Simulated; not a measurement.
# The hydrogen interstitial H_i (bond centre, by C) in SiC (F-43m) at charge +1, part 2 of 2

One charge state (+1) of a hydrogen interstitial in SiC (F-43m), run in a cell of 54 host atoms with 1 H put in.

Plane-wave PAW DFT, r2SCAN; relaxation and single points of a defect supercell at fixed charge in a uniform background.

So far: The starting structure; Relaxation, r2SCAN.

## Step 3: Levels and charges at this geometry

Level of this step: plane-wave PAW DFT, r2SCAN; single point of a charged defect supercell on the structure relaxed with r2SCAN; PAW set soft_1.

This run also reports how far each state near the gap is spread.

Input file qp1.point/input.yaml:

```yaml
crystal:
  checkpoint: "../qp1.relax.run"
  host: checkpoint
total_charge: 1
basis:
  ecutwfc: 500
  xc_grid: 2
hamiltonian:
  xc: r2scan
  pseudopotentials: { kind: paw, paw: { folder: soft_1 } }
kpoints:
  mp_grid: { grid: [2, 2, 2], shift: [0.5, 0.5, 0.5] }
scf:
  occupations: { method: fixed }
  max_iter: 60
output:
  forces: true
  eigenvalues: true
  charged_corrections:
    epsilon: 7.06
    static_epsilon: 10.43
    defect_position: [0.375, 0.375, 0.541667]
  eigenstates: { localisation: true }
  populations: true
  band_densities: [{ bands: [v1, v1] }, { bands: [c1, c1] }]
  write_density: true
  write_potential: true
  volumetric_format: npy
  elf: true
checkpoint:
  read: "../qp1.relax.run"
  write: "../qp1.point.run"
  compress: false
  write_wavefunctions: false
  write_every: 100000
```

Run with:

```bash
dft run input.yaml --threads 4 --pin off --max-ram 7536MiB --backend cpu --events-out ev --progress --plain --runs-dir out
```

Numbers of over 12 decimals in the logs are rounded to 6 here.

The log of the run:

```text
[...]
crystal.checkpoint: the structure is that of <dir>, a `relax` run, at its step 11: its result, under r2scan at a charge of 1 e; 55 atoms read, 0 with a starting moment; crystal.structure_sha256 for this input is
[...]
Crystal: 55 atoms, lattice volume = 558.142 Å³
Basis set: ecut = 500 eV, 14163 PW (Γ), exchange–correlation on 144×144×144 points (8 copies of the dense FFT grid, shifted against one another)
Bands: 163, of which v1, the nominal top of the filled ones, is band 108 counted from 1 (107 counted from 0)
Symmetry: 1 space group operations
[...]
k-points: 4 of 8 (time reversal used)
[...]
SCF iter   1: F=—  HF=-24090.429283 eV  |F-HF|=—  |Δ(HF+E_count)|=         —  Δρ=1.25e-6  dr2=6.41e-9  dr2_τ=2.23e-10  ethr=9.40e-12  ⟨swp⟩=3.0  Hψ=1526  notcnv=0
[...]
SCF iter   2: F=-24090.429283 eV  HF=-24090.429283 eV  |F-HF|=2.24e-9  |Δ(HF+E_count)|=   3.70e-9  Δρ=7.87e-7  dr2=2.65e-9  dr2_τ=6.21e-11  ethr=2.97e-12  ⟨swp⟩=7.0  Hψ=3127  notcnv=0
SCF 1 converged in 2 iterations: F = -24090.429283 eV  dr2 = 2.65e-9
[...]
SCF converged after 2 iterations
Free energy (F): -24090.429283 eV
[...]
Internal energy: -24090.429283 eV  (E = F + TS)
E sigma→0 (E₀):  -24090.429283 eV
Fermi energy:    9.296265 eV
[...]
--- Forces (eV/Å), atoms counted from 1 ---
  atom   1  Si    -0.00083286    -0.00113998    -0.00102483
  atom   2  C      0.00020578    -0.00012018    -0.00037300
  [... 9 atoms left out ...]
  atom  12  C     -0.00093157    -0.00113677     0.00175000
  [... 11 atoms left out ...]
  atom  24  C     -0.00138517    -0.00642817     0.00174604
  [... 2 atoms left out ...]
  atom  27  Si     0.00274208     0.00089884    -0.00477460
  atom  28  C      0.00307958    -0.00216952     0.00323778
  atom  29  Si     0.00156079     0.00249681     0.00146566
  atom  30  C      0.00164032    -0.00181096    -0.00042283
  [... 2 atoms left out ...]
  atom  33  Si     0.00245997    -0.00119808    -0.00402889
  [... 6 atoms left out ...]
  atom  40  C      0.00189500    -0.00463407    -0.00065696
  [... 4 atoms left out ...]
  atom  45  Si     0.00031702     0.00610741    -0.00039638
  [... 9 atoms left out ...]
  atom  55  H     -0.00560842     0.00057200    -0.00254641
  max |Σ_I F_I| component: 7.57e-3 eV/Å
--- Charged-cell corrections in eV (Makov–Payne, q = +1.000 e, ε = 7.060 of the electrons, 10.430 with the ions) ---
[...]
E_corr1          = +0.357746  (monopole, q²α_M/2εL)
  F Makov-Payne    = n/a  (the rows are of the electrons' constant alone; dft place-levels tells what screens the charge)
[...]
--- Band table (eV) ---
[...]
[... further k-points left out ...]
--- Löwdin populations: 55 sites ---
  site symbol       q [e]
     0     Si      2.9347
     1      C      4.9629
  [... 9 atoms left out ...]
    11      C      4.9651
  [... 11 atoms left out ...]
    23      C      4.9657
  [... 2 atoms left out ...]
    26     Si      2.8983
    27      C      4.9367
    28     Si      2.9056
    29      C      4.9657
  [... 2 atoms left out ...]
    32     Si      2.8980
  [... 6 atoms left out ...]
    39      C      4.9655
  [... 4 atoms left out ...]
    44     Si      2.9240
  [... 9 atoms left out ...]
    54      H      0.7155
  spilling = 0.010075 (of n_electrons = 216.000000)
--- Band densities, each state counted as filled ---
  window                                       electrons  max residual (eV)  cut levels
  bands: [v1, v1]                               2.000000             3.5e-9           0
  bands: [c1, c1]                               2.000000             5.7e-5           0
```

The job ended after 22 s (4 threads of Arm Neoverse V2, shared host; peak memory 2.4 GiB).

From eigenstates.tsv, first k-point; energies on the run's zero. The participation number counts the atoms that a state is spread over, of 55; bands count from 0.

```csv
spin,band,energy (eV),occupation,participation,largest share on,share
both,102,8.557,2.00,38.2,C44,0.04
both,103,8.658,2.00,39.8,C2,0.04
both,104,8.744,2.00,41.6,C14,0.04
both,105,8.761,2.00,42.6,C2,0.04
both,106,9.275,2.00,38.5,C50,0.04
both,107,9.296,2.00,39.8,C20,0.04
both,108,12.166,0.00,48.6,Si27,0.04
both,109,12.247,0.00,50.2,Si33,0.03
both,110,12.276,0.00,50.8,Si33,0.03
both,111,12.862,0.00,42.3,Si33,0.06
both,112,12.979,0.00,51.7,Si33,0.03
```

Under r2SCAN at the first k-point of a 2×2×2 shifted mesh, the highest filled state is spread over 40 of 55 atoms, and the lowest empty one, 2.87 eV above it, is spread over 49 of 55 atoms.

Löwdin populations of the atoms near the centre, and their excess over far atoms of the same element, which can also hold differences between inequivalent host sites (the log counts sites from 0):

```csv
atom,distance from the centre (Å),electrons,excess
C28,0.92,4.937,-0.026
Si29,1.06,2.906,-0.028
H55,1.15,0.716,-
C24,2.36,4.966,0.003
C12,2.39,4.965,0.002
Si33,2.40,2.898,-0.036
C30,2.42,4.966,0.003
Si45,2.44,2.924,-0.010
```

Smooth density of the highest filled band in the ac plane at fractional y = 0.375, through the centre, with atoms of Si and C within 0.45 Å of it.

Ten steps, logarithmic in the rise over the least value, from '_' (0.01 × 1e-2 Å⁻³) to '@' (2.88 × 1e-2 Å⁻³), each cell a mean:
```
--::::==++****==::::..::==++++++----::..--++**++==::
**++--..::------++**==::..::::::==****==::::::::::==
####**--..__..==**####++::____::++######==::____::++
%%%%%%++--....--**%%%%##++::__..++##%%%%**==::__::++
##@@@@##++--..::++##@@%%##++--..--**%%@@%%**==::..==
==**%%@@%%**==..::==**@@@@%%**==..--++%%@@@@##++--..
..::**@@@@%%**--..__::##@@@@%%**::....++%%@@%%##++::
....==**%%####==....::++##%%%%**==....--**%%%%##**--
--::::==++++++--::::..--++****++----::..--++****==--
**++--::::::::::====--....::----==****==::::------==
####**==..____::++**++--..____::++##%%##==::____::++
##%%%%**--..__::++####++--..__::++##@@%%##==::__::++
##@@@@%%**--....==**%%##++==::..==**%%@@%%**==::..==
==**%%@@%%**==..::==++##%%##++::::==**%%@@@@##++::::
....++%%@@%%**--::----##@@%%##++::....==%%@@%%##++..
....--**####**==::::--++######++--..__::**%%%%##**::
--::..--++**++--::::..::==++++==::::::..--++**++==--
**++--..::::::--++++--....::::::==++++==..::::::--++
####**--..__..==**##**==::____::++####**==..____--**
%%@@%%**--..__--**##%%**==::__..++##%%%%**==::__--**
##@@@@%%**==..::==##%%%%##++--..--**%%@@%%**==::::==
==**@@@@@@##++::::--**@@@@%%**--..--**%%@@@@##++::::
..::**@@@@%%##==....::##@@@@%%**::....==%%@@%%##++..
....==##%%%%##++::..::++##%%##**--..__::**%%%%##**::
```
Columns run along a (9.2 Å), rows up along c (9.2 Å). Atoms in or near the plane, at fractional coordinates: Si at (0.00, 0.00), C at (0.08, 0.08), Si at (0.00, 0.33), C at (0.08, 0.42), Si at (0.00, 0.67), C at (0.08, 0.75), Si at (0.33, 0.00), C at (0.42, 0.08), Si at (0.32, 0.32), C at (0.42, 0.42), Si at (0.33, 0.68), C at (0.42, 0.75), Si at (0.67, 0.00), C at (0.75, 0.08) and more.

Smooth density of the lowest empty band in the ac plane at fractional y = 0.375, through the centre, with atoms of Si and C within 0.45 Å of it.

Values in units of 1e-3 Å⁻³, 13 rows by 16 columns, each cell a mean:
```
1.7 1.7 2.9 4.6 4.4 1.9 3.4 3.9 3.0 3.4 2.5 1.2 2.9 3.8 4.9 4.4
2.4 1.9 4.3 6.4 5.8 2.5 2.9 4.0 3.5 3.5 3.0 1.5 3.3 4.6 4.9 4.7
3.1 3.9 4.1 5.9 6.6 3.8 5.5 6.3 3.2 2.6 2.7 3.5 4.9 4.5 3.8 3.1
1.4 3.0 3.2 1.7 2.0 1.8 3.2 4.1 2.0 1.0 1.3 2.1 3.7 2.9 1.3 1.4
1.9 1.8 2.8 3.8 4.1 2.5 2.4 2.6 2.4 2.7 2.4 1.1 2.0 2.7 2.8 2.6
1.3 1.4 2.6 3.4 3.5 2.1 1.8 2.4 2.7 3.2 2.4 0.9 2.1 3.1 3.6 3.2
3.6 3.7 3.3 3.0 2.0 2.6 6.7 5.3 2.4 2.4 2.2 2.8 4.8 4.0 3.7 3.5
5.0 6.0 3.9 2.4 2.1 2.0 8.7 8.7 2.8 1.4 1.8 2.9 5.8 4.7 2.7 3.7
1.7 1.8 3.0 3.3 2.1 1.7 2.3 3.4 2.3 2.1 1.9 1.4 3.3 3.1 2.0 1.8
1.4 1.9 5.0 8.4 8.0 2.4 2.2 2.9 3.1 4.5 3.7 1.3 4.4 5.2 4.8 4.0
2.7 2.7 3.7 6.1 6.7 3.6 2.8 3.3 3.0 3.4 3.2 2.0 3.4 4.7 4.1 3.0
3.5 6.0 4.0 2.5 2.8 2.3 6.0 5.7 2.3 1.9 2.0 2.9 4.4 3.5 2.2 1.9
2.6 3.4 3.1 2.0 1.3 1.9 5.4 5.7 2.2 1.4 1.6 1.4 3.0 2.8 1.6 1.8
```
Columns run along a (9.2 Å), rows up along c (9.2 Å). Atoms in or near the plane, at fractional coordinates: Si at (0.00, 0.00), C at (0.08, 0.08), Si at (0.00, 0.33), C at (0.08, 0.42), Si at (0.00, 0.67), C at (0.08, 0.75), Si at (0.33, 0.00), C at (0.42, 0.08), Si at (0.32, 0.32), C at (0.42, 0.42), Si at (0.33, 0.68), C at (0.42, 0.75), Si at (0.67, 0.00), C at (0.75, 0.08) and more.

Electrostatic potential energy in the ac plane at fractional y = 0.375, through the centre, with atoms of Si and C within 0.45 Å of it. With pseudopotentials it is smooth inside the atoms' cores, unlike the true potential.

Ten even steps from '_' (-32 eV) to '@' (12 eV), each cell a mean:
```
::::**@@@@@@**::::::--##@@@@%%==..--::==%%@@@@##--::
..::**%%@@@@%%**::..--##@@@@@@%%==::..==%%@@@@@@##--
****##@@@@@@@@@@##****%%@@@@@@@@%%##**##%%@@@@@@@@%%
%%**##%%@@@@@@@@@@##**##@@@@@@@@@@%%##**%%@@@@@@@@@@
##--..==%%@@%%%%%%**....**@@@@@@@@%%++..--%%@@@@@@@@
##--____++##++==**##::__::##%%****##**..__==%%##**##
==**==::++##::..::==**----****::::--**++::==##++::::
::==##%%%%%%--::--::++##%%%%##::::::--**##%%%%++..--
::::**@@@@@@**::....--##@@@@%%==..::..==%%@@@@##--::
::::**%%@@@@@@**==::==##@@@@@@%%==::::==%%@@@@@@##--
****##@@@@@@@@@@%%####%%@@@@@@@@%%##**##%%@@@@@@@@%%
%%**##%%@@@@@@@@@@##++##@@@@@@@@@@%%##**%%@@@@@@@@@@
##--..++%%@@@@@@@@**....++%%@@@@@@%%++..--##@@@@@@@@
##--____**%%####%%##..__..**%%######++..__==%%##**##
==**==::++##==::==****::::++##==::--**++::==##++::::
::==####%%##::..::::**####%%##--..::::**##%%%%++..::
::::**@@@@%%==::--..==%%@@@@%%++..--::--%%@@@@##--::
..::**%%@@@@##--....--##@@@@@@%%++::..--##@@@@@@##--
****##@@@@@@@@%%**==**%%@@@@@@@@%%##++**%%@@@@@@@@%%
%%**##%%@@@@@@@@%%##**##@@@@@@@@@@%%##**%%@@@@@@@@@@
##--..==%%@@@@@@@@**::::**@@@@@@@@%%++..--%%@@@@@@@@
##--____++%%##**####::__::##%%####%%++____==%%##**##
==**==::++##--..::++**::::****::::--**++::--##++::::
::==##%%%%%%--..--::++####%%##::::::--**%%%%%%++..--
```
Columns run along a (9.2 Å; values clipped at the 3rd and 97th percentile), rows up along c (9.2 Å). Atoms in or near the plane, at fractional coordinates: Si at (0.00, 0.00), C at (0.08, 0.08), Si at (0.00, 0.33), C at (0.08, 0.42), Si at (0.00, 0.67), C at (0.08, 0.75), Si at (0.33, 0.00), C at (0.42, 0.08), Si at (0.32, 0.32), C at (0.42, 0.42), Si at (0.33, 0.68), C at (0.42, 0.75), Si at (0.67, 0.00), C at (0.75, 0.08) and more.

From the caveats of place-levels on the r2SCAN run of this state at a 2×2×2 shifted mesh, each cut to its opening words:

- charge +1: it parts from the run at its places by a charge that spreads by about 3.2 Å along one vector (1.3 Å or more is wide), by its potential at epsilon 7.06, taken [...]

## Step 4: Summary of results

- charge: +1
- total moment: none, the run has no spin polarisation
- energy gained in the first finished relaxation of this state as set up: 8.18 eV, from the start as set up
- largest displacement from the places given at the start: 1.15 Å
- neighbours of H55: C 1.11, Si 1.84, Si 1.91, C 2.14, Si 2.16, C 2.21 Å
- highest filled state at the first k-point: spread over 40 of 55 atoms
- lowest empty state at the first k-point: 2.87 eV above it, spread over 49 of 55 atoms

In words: At charge +1 the cell relaxes by 8.18 eV from its start (a figure that depends in part on that start) in its first finished relaxation; after the last one (r2SCAN) atoms stand up to 1.15 Å from the places given at the start; at the first k-point the highest filled state is spread over 40 of 55 atoms and the lowest empty one lies 2.87 eV above it. place-levels (r2SCAN) holds charge +1 at 0 μB, and puts (+1/0) at 1.87 eV above the valence top, with a gap of 1.71 eV. The energy fell by 8.179 eV from the randomly displaced start; against the sites as typed, H55 ends farthest off, by 1.15 Å, once the mean shift is taken out. H55 ends 1.15 Å from where it was put, so the defect's name tells the start alone. Against a neutral run at the same places, place-levels reads the difference in charge as wide (3.17 Å where it is widest against the cell, wide from 1.31 Å); the carrier so read can be that of either run. Keep in mind: r2SCAN makes the gap too small and tends to spread out bound carriers.

[Logs are printed without paths, hosts, clocks, repeated set-up lines and the standing remarks that a program may print on its own settings, such as how far it seeks lower states.]

[Hosts, paths, dates, database ids (printed as entryN), source tags and the programs' standing remarks are cut or masked in the printed files.]

[A defect's name tells the site on which it was built; relaxed atoms can leave that site.]

[For some hosts the program warned that the k-mesh of the response run may be too coarse for force constants and the static dielectric constant; such warnings are not shown here.]
